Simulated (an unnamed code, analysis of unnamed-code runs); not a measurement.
# Charge state +1 of Tl_Na in NaCl (Fm-3m), part 2 of 2

Wanted: the geometry of Tl_Na at charge +1 in NaCl (Fm-3m), and the states that it brings. We take a cell of 64 host atoms with 1 Na taken out and 1 Tl put in.

unnamed code; plane-wave PAW DFT, PBEsol; relaxation and single points of a defect supercell at fixed charge in a uniform background.

So far: The structure; Relaxation, PBEsol.

### 3. Single point on the relaxed structure

Level of this step: plane-wave PAW DFT, PBEsol; single point of a charged defect supercell on the structure relaxed with PBEsol (unnamed code).

This run also reports how far each state near the gap is spread, and the spin density at the nuclei.

File qp1_M1.point/input.yaml:

```yaml
crystal:
  checkpoint: "../qp1_M1.relax_smeared.run"
  host: checkpoint
total_charge: 1
basis:
  ecutwfc: 420
  xc_grid: 2
hamiltonian:
  xc: pbesol
kpoints:
  mp_grid: { grid: [1, 1, 1] }
magnetization:
  spin_polarized: true
  initial_magnetization: 1
  spin_locking: { lock_magnetization: hard }
scf:
  occupations: { method: fermi_dirac, width: 0.01 }
  max_iter: 100
output:
  forces: true
  eigenvalues: true
  charged_corrections:
    epsilon: 2.57
    static_epsilon: 6.01
    defect_position: [0.5, 0.5, 0.5]
  eigenstates: { localisation: true }
  populations: true
  efg: {}
  band_densities: [{ bands: [v1, v1] }, { bands: [c1, c1] }]
  write_density: true
  write_potential: true
  volumetric_format: npy
  elf: true
checkpoint:
  read: "../qp1_M1.relax_smeared.run"
  write: "../qp1_M1.point.run"
  compress: false
  write_wavefunctions: false
  write_every: 100000
```

The run is started by

```sh
$ dft run input.yaml --threads 4 --pin off --max-ram 14131MiB --backend cpu --events-out ev --progress --plain --runs-dir out
```

Numbers of over 12 decimals in the logs are rounded to 6 here.

The program printed:

```text
[...]
crystal.checkpoint: the structure is that of <dir>, a `relax` run, at its step 4: its result, under pbesol at a charge of 1 e; 64 atoms read, 0 with a starting moment; crystal.structure_sha256 for this input is
Tl: output.efg is read without spin–orbit coupling, which moves field gradients at and beside such atoms by some per cent and up to a factor of two; PAW files take it under magnetization.noncollinear and magnetization.spin_orbit
[...]
Crystal: 64 atoms, lattice volume = 1404.928 Å³
Basis set: ecut = 420 eV, 27609 PW (Γ), exchange–correlation on 150×150×150 points (8 copies of the dense FFT grid, shifted against one another)
Bands: 322, of which v1, the nominal top of the filled ones, is band 258 counted from 1 (257 counted from 0)
Symmetry: 1 space group operations
[...]
k-points: 1
[...]
Starting moments: Σ|m| = 1 μB on 64 of 64 sites; this step starts from the density that it was given
[...]
SCF iter   1: F=—  HF=-91109.476277 eV  |F-HF|=—  |Δ(HF+E_count)|=         —  Δρ=7.18e-7 (↑6.83e-7 ↓7.18e-7)  dr2=3.15e-8  dr2_m=8.46e-11  M=1.000 μB ∫|m|=1.108 μB  β_m=0.30  ethr=1.93e-11  ⟨swp⟩=5.0  Hψ=1591  notcnv=0
[...]
SCF iter   2: F=-91109.476277 eV  HF=-91109.476277 eV  |F-HF|=8.12e-9  |Δ(HF+E_count)|=   4.89e-9  Δρ=5.15e-7 (↑4.95e-7 ↓5.15e-7)  dr2=1.60e-8  dr2_m=4.23e-11  M=1.000 μB ∫|m|=1.108 μB  ethr=6.12e-12  ⟨swp⟩=6.0  Hψ=2633  notcnv=0
SCF 1 converged in 2 iterations: F = -91109.476277 eV  dr2 = 1.60e-8
[...]
SCF converged after 2 iterations
Magnetization: 1.0000 μB (258.0000 up, 257.0000 down)
Absolute magnetization: 1.0592 μB (∫|ρ↑−ρ↓|, with the PAW one-centre terms)
[...]
Per-site moments (μB) at R_I (Å): [(0.000117719, 1.158554), (-5.223683743084403e-6, 1.150891), (-5.216325535391765e-6, 1.150882), [... 61 left out ...]
Free energy (F): -91109.476277 eV
[...]
Internal energy: -91109.476277 eV  (E = F + TS)
E sigma→0 (E₀):  -91109.476277 eV
Fermi energy:    2.818162 (↑ 4.630362, ↓ 2.179831) eV
[...]
--- Forces (eV/Å), atoms counted from 1 ---
  atom   1  Na    -0.00013318    -0.00026830    -0.00020078
  atom   2  Na     0.00007403    -0.00024821    -0.00035259
  [... 24 atoms left out ...]
  atom  27  Na     0.00002942    -0.00001602     0.00001073
  atom  28  Na     0.00019913     0.00033066     0.00008825
  [... 2 atoms left out ...]
  atom  31  Cl     0.00037123     0.00014529     0.00015474
  [... 14 atoms left out ...]
  atom  46  Cl    -0.00002791     0.00037519    -0.00006811
  [... 6 atoms left out ...]
  atom  53  Cl    -0.00001477    -0.00028681     0.00061408
  [... 3 atoms left out ...]
  atom  57  Tl     0.00017561    -0.00007790    -0.00035291
  atom  58  Na    -0.00020921    -0.00033066    -0.00003935
  [... 2 atoms left out ...]
  atom  61  Cl     0.00000617     0.00005639    -0.00039282
  atom  62  Cl    -0.00010817    -0.00010232    -0.00004358
  atom  63  Cl    -0.00023392    -0.00010327     0.00000317
  [... 1 atom left out ...]
  max |Σ_I F_I| component: 1.99e-4 eV/Å
--- PAW observables at the nuclei: V_zz in 10²¹ V/m², potentials from the cell's mean, atoms counted from 1 ---
  [... 52 lines on atoms farther from the defect left out ...]
  atom  27  Na V_zz =    -0.172579   η = 0.3986   by run symmetry: allowed
            electrostatic potential = -975.481469 V   contact ρ = 5875.954103 e/Å³   contact ρ_s (e/Å³): all electrons -0.001967, valence -0.001903
  atom  28  Na V_zz =    -0.172361   η = 0.3995   by run symmetry: allowed
[...]
atom  31  Cl V_zz =    +7.182320   η = 0.0002   by run symmetry: allowed
[...]
atom  46  Cl V_zz =    +7.181806   η = 0.0001   by run symmetry: allowed
[...]
atom  53  Cl V_zz =    +7.178681   η = 0.0006   by run symmetry: allowed
[...]
atom  57  Tl V_zz =    -0.008540   η = 0.8649   by run symmetry: allowed
[...]
atom  58  Na V_zz =    -0.172887   η = 0.3962   by run symmetry: allowed
[...]
atom  61  Cl V_zz =    +7.182360   η = 0.0007   by run symmetry: allowed
[...]
atom  62  Cl V_zz =    +7.182438   η = 0.0001   by run symmetry: allowed
[...]
atom  63  Cl V_zz =    +7.181166   η = 0.0003   by run symmetry: allowed
[...]
--- Charged-cell corrections in eV (Makov–Payne, q = +1.000 e, ε = 2.570 of the electrons, 6.010 with the ions) ---
[...]
E_corr1          = +0.709701  (monopole, q²α_M/2εL)
  F Makov-Payne    = n/a  (the rows are of the electrons' constant alone; dft place-levels tells what screens the charge)
[...]
--- Band table (eV) ---
[...]
--- Löwdin populations: 64 sites ---
  site symbol       q [e]    m [muB]
     0     Na      8.3042     0.0003
     1     Na      8.3051     0.0000
  [... 24 atoms left out ...]
    26     Na      8.3024     0.0001
    27     Na      8.3024     0.0001
  [... 2 atoms left out ...]
    30     Cl      7.4752     0.0890
  [... 14 atoms left out ...]
    45     Cl      7.4752     0.0890
  [... 6 atoms left out ...]
    52     Cl      7.4753     0.0890
  [... 3 atoms left out ...]
    56     Tl     12.6555     0.3929
    57     Na      8.3024     0.0001
  [... 2 atoms left out ...]
    60     Cl      7.4752     0.0890
    61     Cl      7.4752     0.0890
    62     Cl      7.4752     0.0890
  [... 1 atom left out ...]
  spilling = 0.002402 (of n_electrons = 515.000000)
--- Band densities, each state counted as filled ---
  window                                       electrons  max residual (eV)  cut levels
  bands: [v1, v1]                    1.000000 + 1.000000             1.6e-5           0
  bands: [c1, c1]                    1.000000 + 1.000000             1.3e-5           0
```

Wall time 25 s (4 threads of Arm Neoverse V1, shared host); peak memory 2.3 GiB.

From eigenstates.tsv, first k-point; energies on the run's zero. The participation number counts the atoms that a state is spread over, of 64; bands count from 0.

```tsv
spin	band	energy (eV)	occupation	participation	largest share on	share
down	251	1.202	1.00	14.5	Cl5	0.12
down	252	1.204	1.00	9.3	Cl6	0.16
down	253	1.204	1.00	9.3	Cl5	0.20
down	254	1.411	1.00	29.7	Cl22	0.05
down	255	1.411	1.00	28.8	Cl5	0.06
down	256	1.411	1.00	29.4	Cl7	0.05
down	257	2.938	0.00	5.9	Tl57	0.34
down	258	6.571	0.00	61.5	Na2	0.02
down	259	7.718	0.00	9.4	Tl57	0.28
down	260	7.719	0.00	9.2	Tl57	0.28
down	261	7.719	0.00	9.2	Tl57	0.28
up	252	1.203	1.00	9.3	Cl6	0.16
up	253	1.203	1.00	9.3	Cl5	0.20
up	254	1.407	1.00	29.3	Cl22	0.05
up	255	1.407	1.00	28.4	Cl5	0.06
up	256	1.407	1.00	29.0	Cl7	0.05
up	257	2.698	1.00	6.1	Tl57	0.33
up	258	6.562	0.00	61.5	Na2	0.02
up	259	7.593	0.00	8.1	Tl57	0.31
up	260	7.594	0.00	7.9	Tl57	0.31
up	261	7.594	0.00	7.9	Tl57	0.31
up	262	8.446	0.00	37.0	Na25	0.07
```

Under PBEsol at the zone centre alone, the highest filled state is spin up, spread over 6 of 64 atoms, and the lowest empty one, 0.24 eV above it, is spin down, spread over 6 of 64 atoms.

Löwdin populations of the atoms near the centre, and their excess over far atoms of the same element, which can also hold differences between inequivalent host sites (the log counts sites from 0):

```tsv
atom	distance from the centre (Å)	electrons	excess
Tl57	0.01	12.656	-
Cl31	2.79	7.475	-0.171
Cl61	2.79	7.475	-0.171
Cl62	2.79	7.475	-0.171
Cl46	2.80	7.475	-0.171
Cl53	2.80	7.475	-0.171
Cl63	2.80	7.475	-0.171
Na27	4.03	8.302	-0.002
```

The largest moments in the atoms' spheres: Tl57 0.26, Cl31 0.09, Cl46 0.09, Cl61 0.09, Cl62 0.09, Cl63 0.09 μB.

Contact couplings A = (2/3) μ0 ge μB gN μN ρs / (2S h), for each element's most abundant magnetic isotope:

```tsv
atom	isotope	distance from the centre (Å)	contact spin density (e/Å³)	A (MHz)
Tl57	205Tl	0.01	214	83324.3
Cl31	35Cl	2.79	0.488	31.7
Cl46	35Cl	2.80	0.488	31.7
Cl61	35Cl	2.79	0.488	31.7
Cl62	35Cl	2.79	0.488	31.7
Cl63	35Cl	2.80	0.488	31.7
Cl53	35Cl	2.80	0.488	31.7
Na49	23Na	5.60	0.115	20.2
Na25	23Na	5.60	0.115	20.2
Na41	23Na	5.60	0.115	20.2
```

Spin density in the ac plane at fractional y = 0.500, through the centre, with atoms of Na and Cl and Tl within 0.45 Å of it.

Ten even steps from '_' (-0.11 e/Å³) to '@' (0.06 e/Å³), each cell a mean:
```
****************************************************************
****************************************************************
****************************************************************
****************************####%%##****************************
****************************##%%@@%%****************************
******************************####******************************
****************************##@@@@%%##**************************
****************************##%%%%##****************************
****************************************************************
**************************####%%%%%%##**************************
**********####****%%##****%%@@%%##%%%%##****####**######********
********##%%@@%%##@@%%****%%%%::__++%%##**##@@@@##@@@@##********
********####%%####@@%%****%%%%++--**@@##**##%%%%**%%%%##********
******************##******##%%%%%%%%%%##****####****************
****************************########****************************
****************************************************************
****************************##@@@@%%##**************************
****************************########****************************
******************************%%@@##****************************
****************************##%%@@%%****************************
******************************######****************************
****************************************************************
****************************************************************
****************************************************************
```
Columns run along a (11.2 Å), rows up along c (11.2 Å). Atoms in or near the plane, at fractional coordinates: Na at (0.00, 0.00), Na at (0.25, 0.24), Cl at (0.00, 0.25), Cl at (0.25, 0.00), Na at (0.00, 0.50), Na at (0.25, 0.75), Cl at (0.00, 0.75), Cl at (0.25, 0.50), Na at (0.50, 0.00), Na at (0.76, 0.24), Cl at (0.50, 0.25), Cl at (0.75, 0.00), Tl at (0.50, 0.50), Na at (0.76, 0.75) and more.

ELF in the ac plane at fractional y = 0.500, through the centre, with atoms of Na and Cl and Tl within 0.45 Å of it. It is the smooth field of the valence electrons, not physical close to the nuclei.

Ten even steps from '_' (0.02) to '@' (0.87), each cell a mean:
```
++**--__++@@@@%%**%%@@@@::__==**++**::__**@@@@%%**@@@@%%::__==**
--::____--##@@@@@@@@@@##..____::--::____==%%@@@@@@@@@@**..____::
......____::++******++::____........______--++******==..____....
@@%%##--________________..++##%%@@%%**--________________..++%%@@
@@@@@@##..__--++++==..__==%%@@@@@@@@@@##::__::++++++::__==%%@@@@
==%%@@@@::..**==--**--__**@@@@**==%%@@@@--__++++::++==__++@@@@**
**@@@@%%::__++**++**..__**@@@@%%**@@@@%%--__--**++**--__++@@@@%%
@@@@@@**..____::::..____--**%%@@@@@@%%++..____::::..____--%%@@@@
##**++::____..::::::..____..--====--::..____..::::....____--**##
________..++%%@@@@%%**::__..::----::::....==##@@@@%%##--________
++==..__==%%@@@@@@@@@@++..--==--::--==::::##@@@@@@@@@@##..__::++
--**--__++@@@@**==%%@@**::----____..--::--%%@@**==%%@@%%::__++++
++**--__++@@@@%%**%%@@**::----..__..==::--%%@@%%**@@@@%%::__==**
--::____--##@@@@@@@@%%==..::----------....**@@@@@@@@%%**..____::
::::..____::++####**==..__....::::::..____::++####**==..____..::
@@@@##==________________..--++**##**++::________________..++%%@@
@@@@@@%%::__::++++--____==%%@@@@@@@@@@##::__..==++==..__++%%@@@@
==%%@@@@::..++====**::__**@@@@**==%%@@@@--__==++--**==__++@@@@**
##@@@@%%::..++++==**::__**@@@@%%**@@@@%%::__==**==**--__++@@@@%%
@@@@@@**..__..--==::____--##@@@@@@@@%%**..____--==--____--##@@@@
****==..____..........____::++******==..____........______--++**
________..++%%@@@@%%##==________________..++%%@@@@%%##--________
++==..__==%%@@@@@@@@@@%%::__::++++==..__++%%@@@@@@@@@@##::__::++
--**--__++@@@@##==%%@@@@::__++++--**--__**@@@@**==%%@@@@::__++++
```
Columns run along a (11.2 Å), rows up along c (11.2 Å). Atoms in or near the plane, at fractional coordinates: Na at (0.00, 0.00), Na at (0.25, 0.24), Cl at (0.00, 0.25), Cl at (0.25, 0.00), Na at (0.00, 0.50), Na at (0.25, 0.75), Cl at (0.00, 0.75), Cl at (0.25, 0.50), Na at (0.50, 0.00), Na at (0.76, 0.24), Cl at (0.50, 0.25), Cl at (0.75, 0.00), Tl at (0.50, 0.50), Na at (0.76, 0.75) and more.

Valence density in the ac plane at fractional y = 0.500, through the centre, with atoms of Na and Cl and Tl within 0.45 Å of it. It is the smooth field of the valence electrons, not physical close to the nuclei.

Values in e/Å³, 13 rows by 16 columns, each cell a mean:
```
 4  0  0  1  1  1  0  2  4  0  0  1  1  0  0  2
 0  0  0  0  0  0  0  0  0  0  0  0  0  0  0  0
 1  0  0  3  4  0  0  1  1  0  0  2  5  0  0  1
 1  1  0  5  6  0  0  1  1  1  0  3  7  0  0  1
 0  0  0  0  0  0  0  0  0  0  0  0  0  0  0  0
 1  0  0  1  1  0  0  1  2  0  0  1  1  0  0  1
10  0  0  1  1  1  1  4  6  1  0  1  1  1  0  6
 0  0  0  1  1  0  0  1  1  0  0  1  1  0  0  0
 1  0  0  0  0  0  0  1  1  0  0  0  0  0  0  1
 1  1  0  6  8  0  0  1  1  1  0  4 10  0  0  1
 1  0  0  1  2  0  0  1  1  0  0  1  2  0  0  1
 0  0  0  0  0  0  0  0  0  0  0  0  0  0  0  0
 7  0  0  1  1  1  0  4  7  0  0  1  1  1  0  4
```
Columns run along a (11.2 Å), rows up along c (11.2 Å). Atoms in or near the plane, at fractional coordinates: Na at (0.00, 0.00), Na at (0.25, 0.24), Cl at (0.00, 0.25), Cl at (0.25, 0.00), Na at (0.00, 0.50), Na at (0.25, 0.75), Cl at (0.00, 0.75), Cl at (0.25, 0.50), Na at (0.50, 0.00), Na at (0.76, 0.24), Cl at (0.50, 0.25), Cl at (0.75, 0.00), Tl at (0.50, 0.50), Na at (0.76, 0.75) and more.

From the caveats of place-levels on the PBEsol run of this state at the zone centre alone, each cut to its opening words:

- charge +1 (1 μB): its only k-point is the zone centre, where a defect's energies can be off by tenths of an eV or more
- charge +1 (1 μB): flagged: stability check not made

### 4. Results

* charge: +1
* total moment: 1.00 μB, locked in the input
* energy gained in the first finished relaxation of this state as set up: 0.35 eV, from the randomly displaced start
* largest displacement from the ideal sites: 0.08 Å
* neighbours of Tl57: Cl 2.80, Cl 2.80, Cl 2.80, Cl 2.80, Cl 2.80, Cl 2.80 Å
* correction by place-levels, image charge and alignment (PBEsol): 0.46 eV
* move of Tl57 off its site: 0.00 Å
* highest filled state at the first k-point: spin up, spread over 6 of 64 atoms
* lowest empty state at the first k-point: 0.24 eV above it, spin down, spread over 6 of 64 atoms
* largest moment in an atom's sphere: 0.26 μB on Tl57
* largest contact hyperfine coupling: 83324 MHz (205Tl, Tl57)

What this shows: At charge +1 the cell relaxes by 0.35 eV from its start (a figure that depends in part on that start) in its first finished relaxation; after the last one (PBEsol) atoms stand up to 0.08 Å from the ideal sites; at the first k-point the highest filled state is spread over 6 of 64 atoms and the lowest empty one lies 0.24 eV above it. place-levels (PBEsol) holds charge +1 at 1 μB, and puts (+1/0) at 1.04 eV above the valence top, with a gap of 5.01 eV. The energy fell by 0.349 eV from the randomly displaced start; against the sites as typed, Na12 ends farthest off, by 0.08 Å, once the mean shift is taken out. Against a neutral run at the same places, place-levels reads the difference in charge as narrow (1.44 Å where it is widest against the cell, wide from 1.94 Å); the carrier so read can be that of either run. What this leaves open: sampling at the zone centre alone can move energies of charged and open-shell states by tenths of an eV or more in cells of this size; PBEsol makes the gap too small and tends to spread out bound carriers; spin–orbit coupling, which can matter with heavy atoms, is left out.

[Logs are printed without paths, hosts, clocks, repeated set-up lines and the standing remarks that a program may print on its own settings, such as how far it seeks lower states.]

[Hosts, paths, dates, database ids (printed as entryN), source tags and the programs' standing remarks are cut or masked in the printed files.]

[A defect's name tells the site on which it was built; relaxed atoms can leave that site.]

[For some hosts the program warned that the k-mesh of the response run may be too coarse for force constants and the static dielectric constant; such warnings are not shown here.]
